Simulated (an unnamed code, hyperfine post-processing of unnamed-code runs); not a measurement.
# Hyperfine shifts in Na2MgCrF7 from spin-polarised DFT, part 2 of 2

How far does Cr shift the 23Na, 19F and 25Mg resonances of Na2MgCrF7 at 340 K?

DFT, r2SCAN, plane-wave PAW, default files, collinear spin, scalar-relativistic.

So far. Step 2 (Saturated spin state): Spin density in the bc plane of the conventional cell at fractional x = 0.000, with atoms of Cr and Na and F within 0.2 Å of it.

**3. One ion reversed at a time**

Above the ordering point the moments are not free: their couplings set the Weiss constant, which scales every shift. Reversing one ion measures these couplings, and shows at once how much of each shift that ion sends.

File input.yaml:

```yaml
crystal:
  lattice:
    - [-3.635179, 5.208204, 3.753903]
    - [3.635179, -5.208204, 3.753903]
    - [3.635179, 5.208204, -3.753903]
  atoms:
    - { symbol: Cr, position: [0.0, 0.5, 0.5], spin: -2.4 }
    - { symbol: Cr, position: [0.5, 0.5, 0.0], spin: 2.4 }
    - { symbol: Mg, position: [0.5, 0.5, 0.5] }
    - { symbol: Mg, position: [0.5, 0.0, 0.0] }
    - { symbol: Na, position: [0.0, 0.0, 0.5] }
    - { symbol: Na, position: [0.0, 0.5, 0.0] }
    - { symbol: Na, position: [0.5, 0.0, 0.5] }
    - { symbol: Na, position: [0.0, 0.0, 0.0] }
    - { symbol: F, position: [0.4041534446, 0.1541534446, 0.25] }
    - { symbol: F, position: [0.8637960507, 0.2740139768, 0.5897820739] }
    - { symbol: F, position: [0.1842319029, 0.2740139768, 0.9102179261] }
    - { symbol: F, position: [0.5958465554, 0.8458465554, 0.75] }
    - { symbol: F, position: [0.4531820294, 0.3746037603, 0.6913899913] }
    - { symbol: F, position: [0.183213769, 0.7617920381, 0.8086100087] }
    - { symbol: F, position: [0.183213769, 0.3746037603, 0.4214217309] }
    - { symbol: F, position: [0.4531820294, 0.7617920381, 0.0785782691] }
    - { symbol: F, position: [0.5468179706, 0.2382079619, 0.9214217309] }
    - { symbol: F, position: [0.816786231, 0.6253962397, 0.5785782691] }
    - { symbol: F, position: [0.816786231, 0.2382079619, 0.1913899913] }
    - { symbol: F, position: [0.5468179706, 0.6253962397, 0.3086100087] }
    - { symbol: F, position: [0.1362039493, 0.7259860232, 0.4102179261] }
    - { symbol: F, position: [0.8157680971, 0.7259860232, 0.0897820739] }
magnetization:
  spin_polarized: true
kpoints:
  mp_grid: { grid: [5, 5, 5] }
scf:
  lower_state_search: "off"
  occupations: { method: fermi_dirac, width: 0.02 }
hamiltonian:
  xc: r2scan
output:
  efg:
    contact_densities: true
    quadrupole_moments_barn: { Cr: -0.15, Mg: 0.1994, Na: 0.104 }
  forces: false
```

On the command line:

```console
> dft run input.yaml --threads 4 --pin off --max-ram 16384MiB --backend cpu --events-out ev --progress --plain --runs-dir out
```

Log:

```text
[a pick of lines, long numbers rounded; other set-up, energy and force rows are left out]
[...]
atom   1  Cr V_zz =    +0.983112   η = 0.2667   by run symmetry: allowed   C_q = -3.5657 MHz
[...]
atom   2  Cr V_zz =    +0.983112   η = 0.2667   by run symmetry: allowed   C_q = -3.5657 MHz
[...]
atom   3  Mg V_zz =    -1.162981   η = 0.0081   by run symmetry: allowed   C_q = -5.6073 MHz
[...]
atom   4  Mg V_zz =    -1.162981   η = 0.0081   by run symmetry: allowed   C_q = -5.6073 MHz
[...]
atom   5  Na V_zz =    +0.936146   η = 0.0675   by run symmetry: allowed   C_q = +2.3541 MHz
[...]
atom   6  Na V_zz =    +0.936146   η = 0.0675   by run symmetry: allowed   C_q = +2.3541 MHz
[...]
atom   7  Na V_zz =    -1.338805   η = 0.4563   by run symmetry: allowed   C_q = -3.3667 MHz
[...]
atom   8  Na V_zz =    -1.338805   η = 0.4563   by run symmetry: allowed   C_q = -3.3667 MHz
[...]
atom   9  F  V_zz =    +3.008151   η = 0.2302   by run symmetry: allowed
[...]
atom  10  F  V_zz =    +7.973405   η = 0.0334   by run symmetry: allowed
[...]
atom  11  F  V_zz =    +7.973405   η = 0.0334   by run symmetry: allowed
[...]
atom  12  F  V_zz =    +3.008151   η = 0.2302   by run symmetry: allowed
[...]
atom  13  F  V_zz =    +8.062216   η = 0.2636   by run symmetry: allowed
[...]
atom  14  F  V_zz =    +8.062216   η = 0.2636   by run symmetry: allowed
[...]
atom  15  F  V_zz =    +8.062216   η = 0.2636   by run symmetry: allowed
[...]
atom  16  F  V_zz =    +8.062216   η = 0.2636   by run symmetry: allowed
[...]
atom  17  F  V_zz =    +8.062216   η = 0.2636   by run symmetry: allowed
[...]
atom  18  F  V_zz =    +8.062216   η = 0.2636   by run symmetry: allowed
[...]
atom  19  F  V_zz =    +8.062216   η = 0.2636   by run symmetry: allowed
[...]
atom  20  F  V_zz =    +8.062216   η = 0.2636   by run symmetry: allowed
[...]
atom  21  F  V_zz =    +7.973405   η = 0.0334   by run symmetry: allowed
[...]
atom  22  F  V_zz =    +7.973405   η = 0.0334   by run symmetry: allowed
[...]
```

Run time: 51 s. Hardware: 4 threads of Intel Xeon 6975P-C (Granite Rapids), shared host; peak memory 3.2 GiB; 3.4 min of CPU time.

The parallel state has -27941.2254 eV at zero smearing. Each flip reverses one ion with all its periodic images. It gives an energy and, by half the change of the contact field, the share of that set of ions in each shift at 340 K (ppm; atoms of one site can get unlike shares):

```csv
atom reversed,energy (eV),change (meV),Na(1),Na(2),F(1),F(2),F(3),Mg
Cr1,-27941.2254,-0.1,445,114 / 433,-131,65 / 923,81 / 645,222
```

In mean-field theory Θ = ΔE (S + 1) / (6 S k_B): Θ = 0 K. Couplings between an ion and its own images are missing, but in this cell they lie beyond the nearest magnetic neighbours. Θ = 0 is used for the shifts.

**4. The ladder of functionals**

Spin transfer to the ligands hangs on how far the functional delocalises the open shell, so other levels show how much the fields depend on it.

Contact fields (T) with all moments parallel; times on 4 threads of Intel Xeon 6975P-C (Granite Rapids), shared host. Each level takes the cutoff that its files ask for.

```csv
level,moment (μB),time,Na(1),Na(2),F(1),F(2),F(3),Mg
r2SCAN,6.00,44 s,0.270,0.166,-0.0798,0.300,0.220,0.135
PBEsol,6.00,21 s,0.382,0.221,-0.0734,-0.105,-0.232,0.164
LDA +U Cr 2.5 eV,6.00,20 s,0.342,0.197,-0.0912,-0.463,-0.597,0.116
```

**5. Shifts at temperature**

The shift is δ = B · g μB (S + 1) / (3 k_B (T − Θ)) with g = 2; at 340 K and Θ = 0 K one tesla gives 3293 ppm. The anisotropy is a sum over point dipoles on the Cr ions, scaled alike; on atoms bound to Cr, spin in their own p shell adds an anisotropy that this leaves out.

```csv
site,nucleus,δ_iso (ppm),reduced anisotropy (ppm),asymmetry
Na(1),23Na,890,-559,0.01
Na(2),23Na,547,-557,0.20
F(1),19F,-263,-148,0.76
F(2),19F,988,2350,0.04
F(3),19F,726,2460,0.09
Mg,25Mg,444,-559,0.01
```

The reduced anisotropy is δ_zz − δ_iso, with zz the principal value farthest from δ_iso. The Weiss constant adds its own doubt: exchange couplings from semilocal functionals can miss even their sign, and a Θ lower by 100 K would lower every shift by 23 %.

23Na MAS at 7.05 T (79.4 MHz), 62.5 kHz, 340 K; contact and dipolar shift alone, no orbital or quadrupolar part; lines under 1.5 % of the strongest are left out. Lines of the NMR spectrum (strongest = 100):

```csv
position (ppm),label,intensity
-239.8,Na(2) -1,3.1
103.5,Na(1) -1,3.1
546.9,Na(2) centre,100
890.2,Na(1) centre,100
1333.6,Na(2) +1,3.8
1676.9,Na(1) +1,3.8
```

19F MAS at 7.05 T (282.5 MHz), 62.5 kHz, 340 K; contact and dipolar shift alone, no orbital or quadrupolar part; the isotropic lines and the strongest sidebands, 30 of 43 lines. NMR lines, with heights relative to the strongest:

```csv
position (ppm),label,intensity
-601.3,F(3) -6,21
-380.1,F(3) -5,55
-262.6,F(1) centre,100
-158.9,F(3) -4,65
-117.9,F(2) -5,24
62.3,F(3) -3,44
103.3,F(2) -4,36
283.5,F(3) -2,28
324.5,F(2) -3,25
504.7,F(3) -1,14
545.7,F(2) -2,17
725.9,F(3) centre,21
947.2,F(3) +1,30
988.1,F(2) centre,11
1168.4,F(3) +2,15
1209.3,F(2) +1,15
1389.6,F(3) +3,15
1430.5,F(2) +2,8.3
1610.8,F(3) +4,25
1651.7,F(2) +3,7.9
1832.0,F(3) +5,10
1872.9,F(2) +4,12
2053.2,F(3) +6,15
2274.4,F(3) +7,16
2315.3,F(2) +6,8.8
2495.6,F(3) +8,19
2536.5,F(2) +7,9.2
2716.8,F(3) +9,15
2757.7,F(2) +8,9.2
2938.0,F(3) +10,9.3
```

**6. Summary of results**

- spin of Cr: 1.50
- Weiss constant, mean field (rough, not used): 0 K
- 23Na contact shift at 340 K, Θ = 0 K: 890, 547 ppm
- 19F contact shift at 340 K, Θ = 0 K: -263, 988, 726 ppm
- 25Mg contact shift at 340 K, Θ = 0 K: 444 ppm

In words: At 340 K the Cr moments shift 23Na on Na(1) by 890 ppm, 23Na on Na(2) by 547 ppm, 19F on F(1) by -263 ppm, 19F on F(2) by 988 ppm, 19F on F(3) by 726 ppm and 25Mg on Mg by 444 ppm, scaled with a pure Curie law. No measured Weiss constant is at hand, and the one from single flips is too rough to scale with, so the shifts are given for a pure Curie law; each 30 K of Θ would move them by about 9 %. Over the levels shown that keep the moment, the field at Na(1) runs from 0.270 T (r2SCAN) to 0.382 T (PBEsol); among the sites in the table it changes sign at F(2) and F(3). On F(2) and F(3) the levels differ even in sign, so neither size nor sign of that shift is settled. All this holds only well above the ordering temperature and the strongest exchange, neither of which is computed. The orbital (chemical) shift and the pseudocontact shift from g anisotropy are not included. For anions bound to the magnetic ion the point-dipole anisotropy lacks the spin in their own p orbitals, and their lines are broad and relax fast. On F(1), F(2) and F(3) total and valence fields differ by over a quarter of the total (by up to 1.7 times the total); that core part hangs on the functional and on the program's treatment of the cores, and where it exceeds the total neither size nor sign of the shift is settled. The dipole sum is for a spherical crystallite; bulk susceptibility, which broadens real lines, and quadrupolar couplings are left out.

[Logs are printed without paths, hosts, clocks, repeated set-up lines and the standing remarks that a program may print on its own settings, such as how far it seeks lower states.]

[Hosts, paths, dates, database ids (printed as entryN), source tags and the programs' standing remarks are cut or masked in the printed files.]
